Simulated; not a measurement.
# Optical spectrum of TiO2 (model structure), level by level

How far do the settings move the optical read-outs of TiO2 (model structure)? The structure is a model built here, which may or may not match a known phase.

Program: an electronic-structure code. Level of theory: DFT, PBE, plane-wave PAW, default files, scalar-relativistic, independent-particle optical response without local fields. Results are calculated unless marked as measured.

### Step 1. Starting point

The cell holds 3 atoms: 1 Ti and 2 O. Cell: a = 2.775 Å, b = 2.775 Å, c = 28.346 Å, α = 90.0°, β = 90.0°, γ = 60.0°. All S replaced by O in a single layer of TiS2. Vacuum lies along c. The height across the vacuum is the one that the program set for its solve, not the one typed.

### Step 2. Relaxation

The structure was built or cut out here, so it is relaxed before any spectrum is computed.

This step: DFT, PBE, plane-wave PAW, default files, scalar-relativistic, relaxation.

The input, input.yaml:

```yaml
crystal:
  lattice:
    - [2.77477585, 0.0, 0.0]
    - [1.3874938, 2.40296524, 0.0]
    - [0.0, 0.0, 18.80506101]
  atoms:
    - { symbol: Ti, position: [0.0, 0.0, 0.50006882] }
    - { symbol: O, position: [0.33278501, 0.33278501, 0.56043207] }
    - { symbol: O, position: [0.66604039, 0.66604039, 0.43956793] }
  periodic: [true, true, false]
kpoints:
  mp_grid: { grid: [11, 11, 1] }
scf:
  occupations: { method: fermi_dirac, width: 0.05 }
hamiltonian:
  xc: pbe
  pseudopotentials: { kind: paw }
output:
  forces: true
  stress: true
relax:
  f_tol: 0.02
  max_steps: 50
  cell: {}
```

The run is started by

```sh
> dft run input.yaml --threads 4 --pin off --max-ram 8192MiB --backend cpu --events-out ev --progress --plain --runs-dir out
```

Numbers of over 12 decimals in the logs are rounded to 6 here.

Output:

```text
[...]
F+E_penalty+E_count = -3638.31844958 eV   max|allowed force component| = 2.551e-3 eV/Å   (the final SCF, on the basis selected at the relaxed cell)
  cell:  # Å, volume = 219.3455 Å³
    - [2.989202, -6.665181099736712e-5, 0]
    - [1.494657, 2.588692, 0]
    - [0, 0, 28.345715]
  atoms:
    - { symbol: Ti, position: [-0.000350987, -0.000350987, 0.331725] }
    - { symbol: O, position: [0.332925, 0.332925, 0.365769] }
    - { symbol: O, position: [0.666252, 0.666252, 0.297679] }
[key lines of the parts left out:]
SCF converged after 9 iterations
Free energy (F): -3638.318450 eV
Fermi energy:    -6.896014 eV
P = ½ c Tr σ = 0.0088 N/m
```

Run time: 17 s. Hardware: 4 threads of Intel Xeon Platinum 8488C (Sapphire Rapids), shared host; peak memory 0.58 GiB.

With the open boundary the program solves in a cell lengthened to 28.3 Å along the normal; volumes below are of that cell.

Relaxation path:

```csv
step,energy less that of the first step (eV),largest force component (eV/Å),volume (Å³)
1,0.0000,1.8303,189.00
2,-0.6294,0.2650,207.80
3,-0.6757,0.0743,214.97
4,-0.6749,0.1466,217.17
5,-0.6765,0.0036,216.62
6*,-0.7296,0.0044,216.62
7,-0.7317,0.0022,219.01
8,-0.7315,0.0026,219.35
9*,-0.7335,0.0026,219.35
```

Relaxation steps marked * repeat the geometry before them on a plane-wave basis chosen anew for their cell, so energy and pressure can jump there.

The run keeps the 2 symmetry operations that it works with, so distortions that break them were not tested.

```csv
cell as run,before,after,change
a (Å),2.775,2.989,+7.7 %
b (Å),2.775,2.989,+7.7 %
```

The atoms that moved most (Å, along periodic axes as changes of fractional coordinates times the final cell, across vacuum about the mean position):

```csv
atom,dx,dy,dz,length
O3,0.001,0.001,0.172,0.172
O2,0.001,0.000,-0.171,0.171
```

The relaxed structure:

```xyz
3
Lattice="2.9892 -0.0001 0.0000 1.4947 2.5887 0.0000 0.0000 0.0000 28.3457" Properties=species:S:1:pos:R:3
Ti   -0.0016   -0.0009    9.4030
O     1.4928    0.8618   10.3680
O     2.9874    1.7247    8.4379
```

The relaxation ends with a largest force component of 0.0026 eV/Å.

### Step 3. Spectrum

The spectrum is a sum over vertical transitions between filled and empty bands at the fixed density, so many empty bands are needed.

This step: DFT, PBE, plane-wave PAW, default files, scalar-relativistic, independent-particle optical response without local fields.

The input, input.yaml:

```yaml
crystal:
  lattice:
    - [2.9892020746, -6.66518e-05, 0.0]
    - [1.4946573733, 2.5886924081, 0.0]
    - [0.0, 0.0, 16.93]
  atoms:
    - { symbol: Ti, position: [-0.0003509873, -0.0003509873, 0.500001975] }
    - { symbol: O, position: [0.3329245625, 0.3329245625, 0.5570009524] }
    - { symbol: O, position: [0.6662518248, 0.6662518248, 0.4429990476] }
kpoints:
  mp_grid: { grid: [10, 10, 1] }
scf:
  occupations: { method: fixed }
hamiltonian:
  xc: pbe
  pseudopotentials: { kind: paw }
output:
  optics:
    e_range: [0, 12]
    de: 0.05
    sigma: 0.1
    nscf_kmesh: { grid: [18, 18, 1] }
    bands: { spectra_wanted_up_to: 12 }
```

Output:

```text
[...]
Crystal: 3 atoms, lattice volume = 131.008 Å³
Basis set: ecut = 420 eV, 2481 PW (Γ)
Bands: 16, of which v1, the nominal top of the filled ones, is band 12 counted from 1 (11 counted from 0)
[...]
k-points: 31 of 100 (time reversal used)
[...]
SCF 1 converged in 11 iterations: F = -3638.318366 eV  dr2 = 3.07e-12
[...]
SCF converged after 11 iterations
Free energy (F): -3638.318366 eV
[...]
Fermi energy:    -4.307969 eV
[...]
(head of the table of spectra)
# eps_inf(xx yy zz) = 2.709693 2.709716 1.909358
# eps_inf_bands = all
# eps_inf_summed_bands(xx yy zz) = 2.617089 2.617114 1.789172
# eps_inf_completed(xx yy zz) = 2.709693 2.709716 1.909358
# k_sum = mesh_cells
# eps2_relative_error = 0.0009
# eps_inf_relative_error = 0.0043
# f_sum_n_eff(xx yy zz) = 9.825007 9.825082 8.312865 of n_electrons = 24.000000
# f_sum_n_eff_momentum_only(xx yy zz) = 8.304528 8.304582 7.116502
# n_bands = 26
# n_bands_set_by = photon_energy
# valid_up_to_ev = 15.509202
# evaluated_top_ev = 74.150000
# all_electron_strengths = true
# band_completion = completed
# lanczos_steps = 16
# wanted_up_to_ev = 12.000000
# change_inside_cells = 0.0044 (estimated)
```

Run time: 17 s. Hardware: 4 threads; peak memory 0.95 GiB.

Numbers from this step:

```
static polarisability along x                         : 2.303 Å
onset (0.5 % absorbance, or the direct gap if higher) : 2.891 eV
strongest absorbance peak                             : 7.162 eV
peak absorbance                                       : 18.14 %
least direct gap on the mesh                          : 2.891 eV
bands summed                                          : 26
spectra valid up to                                   : 15.51 eV
program's estimate of the k-sum error in Im epsilon   : 0.09 %
electrons in the f-sum                                : 9.825
```

The absorbance of the free sheet, E ∥ x or y has structure finer than the step of the table below, so its rows give means over 0.25 eV, whole bins alone (the curve runs from 0 to 12 eV). Peaks (eV: height): 3.700: 7.13, 4.400: 12.9, 5.500: 9.51, 6.050: 16.6, 7.150: 18.1, 7.950: 15.8, 9.750: 8.30.

The absorbance of the free sheet, E ∥ x or y by photon energy; means over each step:

```csv
photon energy (eV),"absorbance of the free sheet, E ∥ x or y (%)"
2.50,5.8e-5
2.75,0.299
3.00,2.81
3.25,5.06
3.50,5.75
3.75,6.38
4.00,4.60
4.25,9.57
4.50,10.8
4.75,6.81
5.00,7.64
5.25,5.91
5.50,8.35
5.75,4.81
6.00,12.9
6.25,12.9
6.50,13.1
6.75,13.8
7.00,16.9
7.25,16.3
7.50,9.90
7.75,9.67
8.00,13.5
8.25,5.02
8.50,4.28
8.75,5.77
9.00,4.02
9.25,3.45
9.50,3.64
9.75,6.76
10.00,2.85
10.25,1.53
10.50,1.39
10.75,1.25
11.00,1.13
11.25,1.07
11.50,1.06
11.75,1.06
```

### Step 4. Functional PBEsol

The cell stays as it is, so only the potential changes with the functional.

This step: DFT, PBEsol, plane-wave PAW, default files, scalar-relativistic, independent-particle optical response without local fields.

input.yaml: that of step 3 with these lines changed.

```diff
@@ -14,3 +14,3 @@
 hamiltonian:
-  xc: pbe
+  xc: pbesol
   pseudopotentials: { kind: paw }
```

Output:

```text
[...]
Crystal: 3 atoms, lattice volume = 131.008 Å³
Basis set: ecut = 420 eV, 2481 PW (Γ)
Bands: 16, of which v1, the nominal top of the filled ones, is band 12 counted from 1 (11 counted from 0)
[...]
k-points: 31 of 100 (time reversal used)
[...]
SCF 1 converged in 11 iterations: F = -3599.396041 eV  dr2 = 6.00e-12
[...]
SCF converged after 11 iterations
Free energy (F): -3599.396041 eV
[...]
Fermi energy:    -4.367702 eV
[...]
(head of the table of spectra)
# eps_inf(xx yy zz) = 2.732754 2.732777 1.912994
# eps_inf_bands = all
# eps_inf_summed_bands(xx yy zz) = 2.641973 2.641997 1.792527
# eps_inf_completed(xx yy zz) = 2.732754 2.732777 1.912994
# k_sum = mesh_cells
# eps2_relative_error = 0.0009
# eps_inf_relative_error = 0.0043
# f_sum_n_eff(xx yy zz) = 9.968574 9.968652 8.368072 of n_electrons = 24.000000
# f_sum_n_eff_momentum_only(xx yy zz) = 8.459451 8.459508 7.194931
# n_bands = 26
# n_bands_set_by = photon_energy
# valid_up_to_ev = 15.552852
# evaluated_top_ev = 73.850000
# all_electron_strengths = true
# band_completion = completed
# lanczos_steps = 16
# wanted_up_to_ev = 12.000000
# change_inside_cells = 0.0043 (estimated)
```

Elapsed: 17 s, on 4 threads; peak memory 0.95 GiB; 66 s of CPU time.

Read-outs, printed or worked out from the files:

* static polarisability along x: 2.334 Å
* onset (0.5 % absorbance, or the direct gap if higher): 2.865 eV
* strongest absorbance peak: 7.213 eV
* peak absorbance: 17.94 %
* least direct gap on the mesh: 2.865 eV
* spectra valid up to: 15.55 eV
* electrons in the f-sum: 9.969

The absorbance of the free sheet has structure finer than the step of the table below, so its rows give means over 0.25 eV, whole bins alone (the curve runs from 0 to 12 eV). Peaks (eV: height): base run 3.700: 7.13, 4.400: 12.9, 5.500: 9.51, 6.050: 16.6, 7.150: 18.1, 7.950: 15.8, 9.750: 8.30; functional PBEsol 3.650: 7.15, 4.400: 13.0, 5.500: 9.45, 6.100: 16.6, 7.200: 17.9, 8.050: 16.1, 9.800: 8.24.

The runs together. Absorbance of the free sheet against photon energy; means over each step:

```csv
photon energy (eV),base run (%),functional PBEsol (%)
2.50,5.8e-5,2.2e-4
2.75,0.299,0.457
3.00,2.81,3.06
3.25,5.06,5.25
3.50,5.75,5.78
3.75,6.38,6.40
4.00,4.60,4.69
4.25,9.57,9.87
4.50,10.8,10.9
4.75,6.81,6.81
5.00,7.64,7.65
5.25,5.91,5.83
5.50,8.35,8.30
5.75,4.81,4.85
6.00,12.9,11.6
6.25,12.9,13.4
6.50,13.1,13.0
6.75,13.8,13.4
7.00,16.9,16.2
7.25,16.3,17.0
7.50,9.90,10.9
7.75,9.67,8.95
8.00,13.5,14.0
8.25,5.02,6.38
8.50,4.28,4.07
8.75,5.77,5.45
9.00,4.02,4.81
9.25,3.45,3.59
9.50,3.64,3.31
9.75,6.76,6.30
10.00,2.85,4.12
10.25,1.53,1.91
10.50,1.39,1.62
10.75,1.25,1.37
11.00,1.13,1.18
11.25,1.07,1.10
11.50,1.06,1.07
11.75,1.06,1.09
```

The static polarisability goes from 2.30 to 2.33 Å, the least direct gap goes from 2.89 to 2.87 eV, the onset goes from 2.89 to 2.87 eV and the strongest peak goes from 7.16 to 7.21 eV, at about the same cost.

### Step 5. Sum at the mesh points, 18×18×1

How good is the plain sum over mesh points?

This step: DFT, PBE, plane-wave PAW, default files, scalar-relativistic, independent-particle optical response without local fields.

input.yaml: that of step 4 with these lines changed.

```diff
@@ -14,3 +14,3 @@
 hamiltonian:
-  xc: pbesol
+  xc: pbe
   pseudopotentials: { kind: paw }
@@ -22,2 +22,3 @@
     nscf_kmesh: { grid: [18, 18, 1] }
+    kdotp_interpolation: "off"
     bands: { spectra_wanted_up_to: 12 }
```

Output:

```text
[...]
Crystal: 3 atoms, lattice volume = 131.008 Å³
Basis set: ecut = 420 eV, 2481 PW (Γ)
Bands: 16, of which v1, the nominal top of the filled ones, is band 12 counted from 1 (11 counted from 0)
[...]
k-points: 31 of 100 (time reversal used)
[...]
SCF 1 converged in 11 iterations: F = -3638.318366 eV  dr2 = 3.07e-12
[...]
SCF converged after 11 iterations
Free energy (F): -3638.318366 eV
[...]
Fermi energy:    -4.307969 eV
[...]
(head of the table of spectra)
# eps_inf(xx yy zz) = 2.709025 2.709047 1.908926
# eps_inf_bands = all
# eps_inf_summed_bands(xx yy zz) = 2.616422 2.616445 1.788733
# eps_inf_completed(xx yy zz) = 2.709025 2.709047 1.908926
# k_sum = mesh_points (output.optics.kdotp_interpolation: off)
# eps_inf_relative_error = 0.0046
# f_sum_n_eff(xx yy zz) = 9.818232 9.818305 8.305768 of n_electrons = 24.000000
# f_sum_n_eff_momentum_only(xx yy zz) = 8.298470 8.298522 7.109371
# n_bands = 26
# n_bands_set_by = photon_energy
# valid_up_to_ev = 15.509202
# evaluated_top_ev = 74.100000
# all_electron_strengths = true
# band_completion = completed
# lanczos_steps = 13
# wanted_up_to_ev = 12.000000
```

Run time: 11 s. Hardware: 4 threads; peak memory 0.76 GiB.

Numbers from this step:

| Quantity | Value |
| --- | --- |
| static polarisability along x | 2.302 Å |
| least direct gap on the mesh | 2.891 eV |
| spectra valid up to | 15.51 eV |
| electrons in the f-sum | 9.818 |

The sum runs over mesh points 0.13 Å⁻¹ apart with no interpolation, so peaks are partly noise of the mesh and static values carry its error.

The absorbance of the free sheet has structure finer than the step of the table below, so its rows give means over 0.25 eV, whole bins alone (the curve runs from 0 to 12 eV). Peaks (eV: height): base run 3.700: 7.13, 4.400: 12.9, 5.500: 9.51, 6.050: 16.6, 7.150: 18.1, 7.950: 15.8, 9.750: 8.30; sum at the mesh points, 18×18×1 3.650: 8.43, 4.400: 12.7, 5.050: 8.58, 5.500: 9.42, 6.050: 16.4, 7.200: 18.2, 8.000: 15.6.

The runs together. Table of absorbance of the free sheet by photon energy; means over each step:

```csv
photon energy (eV),base run (%),"sum at the mesh points, 18×18×1 (%)"
2.50,5.8e-5,1.5e-4
2.75,0.299,0.313
3.00,2.81,2.88
3.25,5.06,4.99
3.50,5.75,5.65
3.75,6.38,6.31
4.00,4.60,4.67
4.25,9.57,9.67
4.50,10.8,10.6
4.75,6.81,7.03
5.00,7.64,7.57
5.25,5.91,5.92
5.50,8.35,8.27
5.75,4.81,4.93
6.00,12.9,12.7
6.25,12.9,13.1
6.50,13.1,13.2
6.75,13.8,13.5
7.00,16.9,17.0
7.25,16.3,16.2
7.50,9.90,9.90
7.75,9.67,9.78
8.00,13.5,13.3
8.25,5.02,5.22
8.50,4.28,4.20
8.75,5.77,5.78
9.00,4.02,4.00
9.25,3.45,3.48
9.50,3.64,3.65
9.75,6.76,6.75
10.00,2.85,2.81
10.25,1.53,1.57
10.50,1.39,1.47
10.75,1.25,1.06
11.00,1.13,1.32
11.25,1.07,0.977
11.50,1.06,1.12
11.75,1.06,0.967
```

The static polarisability stays at 2.30 Å and the least direct gap stays at 2.89 eV, in 62 % of the base run's time.

### Step 6. A changed input

In this try the input is made faulty on purpose, to show what that does.

input.yaml: that of step 5 with these lines changed.

```diff
@@ -13,2 +13,3 @@
   occupations: { method: fixed }
+  max_iter: 60
 hamiltonian:
@@ -20,5 +21,4 @@
     de: 0.05
-    sigma: 0.1
+    sigma: 1.5
     nscf_kmesh: { grid: [18, 18, 1] }
-    kdotp_interpolation: "off"
     bands: { spectra_wanted_up_to: 12 }
```

Output:

```text
[...]
Crystal: 3 atoms, lattice volume = 131.008 Å³
Basis set: ecut = 420 eV, 2481 PW (Γ)
Bands: 16, of which v1, the nominal top of the filled ones, is band 12 counted from 1 (11 counted from 0)
Symmetry: 2 space group operations
[...]
k-points: 31 of 100 (time reversal used)
[...]
SCF iter   1: F=—  HF=-3638.318884 eV  |F-HF|=—  |Δ(HF+E_count)|=         —  Δρ=2.81e-3  dr2=4.14e-3  ethr=1.77e-3  ⟨swp⟩=4.6  Hψ=2509  notcnv=0  defer=36
[...]
SCF iter  11: F=-3638.318366 eV  HF=-3638.318366 eV  |F-HF|=2.73e-12  |Δ(HF+E_count)|=  1.09e-11  Δρ=6.23e-8  dr2=3.07e-12  ethr=1.00e-12  ⟨swp⟩=6.2  Hψ=1732  notcnv=0
SCF 1 converged in 11 iterations: F = -3638.318366 eV  dr2 = 3.07e-12
[...]
NSCF: frozen V_eff on 91 k-points
[...]
output.optics: what the bands over the 36 summed would add to eps1, eps2 and the energy-loss function is held between a lower and an upper bound (9 Lanczos steps). eps1, eps2 and their loss function (loss_summed_bands) are given on every row as the summed bands alone make them. Along an axis, on a row where the two bounds hold the loss function to about 1 % of the greater of itself and 0.5 % of |1/eps|, its cell (loss_completed) is given, with the completed eps1 and eps2 that it is formed of (a cell that is left empty reads nan in the table and null in the record). The two bounds hold it so along every axis on all 241 rows up to 12.000 eV. [rest of the remark cut]
SCF converged after 11 iterations
Free energy (F): -3638.318366 eV
[...]
Internal energy: -3638.318366 eV  (E = F + TS)
E sigma→0 (E₀):  -3638.318366 eV
Fermi energy:    -4.307969 eV
[...]
--- Band table (eV; the first three rows and the last of 31) ---
  k-point 0: bands = [... 8 lower, -7.9149, -4.9425, -4.4783, -4.4783, -1.5876, -1.5876, 0.1183, 2.5946]
  k-point 1: bands = [... 8 lower, -7.7941, -4.9962, -4.7129, -4.6927, -1.4538, -1.3569, 0.0787, 2.2572]
  k-point 2: bands = [... 8 lower, -7.4398, -5.9538, -5.1106, -4.3959, -1.2620, -0.9186, -0.0582, 1.7531]
  k-point 30: bands = [... 8 lower, -6.8405, -5.9812, -5.5020, -4.9420, -1.3409, -0.5539, -0.4836, 2.0290]
```

The job ended after 17 s (4 threads; peak memory 1 GiB; 65 s of CPU time).

The run finished. A setting was moved off its sound value on purpose, so it serves as a test and not as the result.

The fault put into the input: lines several electronvolts wide (output.optics.sigma = 1.5).

The base run's input doesn't have this fault.

The static polarisability goes from 2.30 to 2.44 Å, the least direct gap stays at 2.89 eV and the strongest peak goes from 7.16 to 6.96 eV, at about the same cost. The lines are 1.5 eV wide here and 0.1 eV there, which moves peaks by itself.

The absorbance of the free sheet has structure finer than the step of the table below, so its rows give means over 0.25 eV, whole bins alone (the curve runs from 0 to 12 eV). Peaks (eV: height): sound run 3.700: 7.13, 4.400: 12.9, 5.500: 9.51, 6.050: 16.6, 7.150: 18.1, 7.950: 15.8, 9.750: 8.30; this run 6.950: 11.7.

The runs together. Absorbance of the free sheet against photon energy; means over each step:

```csv
photon energy (eV),sound run (%),this run (%)
0.25,0,0.00197
0.50,0,0.00866
0.75,0,0.0243
1.00,0,0.0564
1.25,0,0.116
1.50,0,0.219
1.75,0,0.385
2.00,0,0.632
2.25,0,0.979
2.50,5.8e-5,1.44
2.75,0.299,2.00
3.00,2.81,2.66
3.25,5.06,3.40
3.50,5.75,4.17
3.75,6.38,4.95
4.00,4.60,5.69
4.25,9.57,6.39
4.50,10.8,7.04
4.75,6.81,7.63
5.00,7.64,8.20
5.25,5.91,8.76
5.50,8.35,9.33
5.75,4.81,9.89
6.00,12.9,10.4
6.25,12.9,10.9
6.50,13.1,11.3
6.75,13.8,11.6
7.00,16.9,11.7
7.25,16.3,11.5
7.50,9.90,11.1
7.75,9.67,10.6
8.00,13.5,9.87
8.25,5.02,9.03
8.50,4.28,8.14
8.75,5.77,7.24
9.00,4.02,6.38
9.25,3.45,5.58
9.50,3.64,4.85
9.75,6.76,4.21
10.00,2.85,3.64
10.25,1.53,3.14
10.50,1.39,2.71
10.75,1.25,2.34
11.00,1.13,2.04
11.25,1.07,1.81
11.50,1.06,1.65
11.75,1.06,1.56
```

(Part 1 of 2 ends here.)

[Logs are printed without paths, hosts, clocks, repeated set-up lines and the standing remarks that a program may print on its own settings, such as how far it seeks lower states.]

[Hosts, paths, dates, database ids (printed as entryN), source tags and the programs' standing remarks are cut or masked in the printed files.]
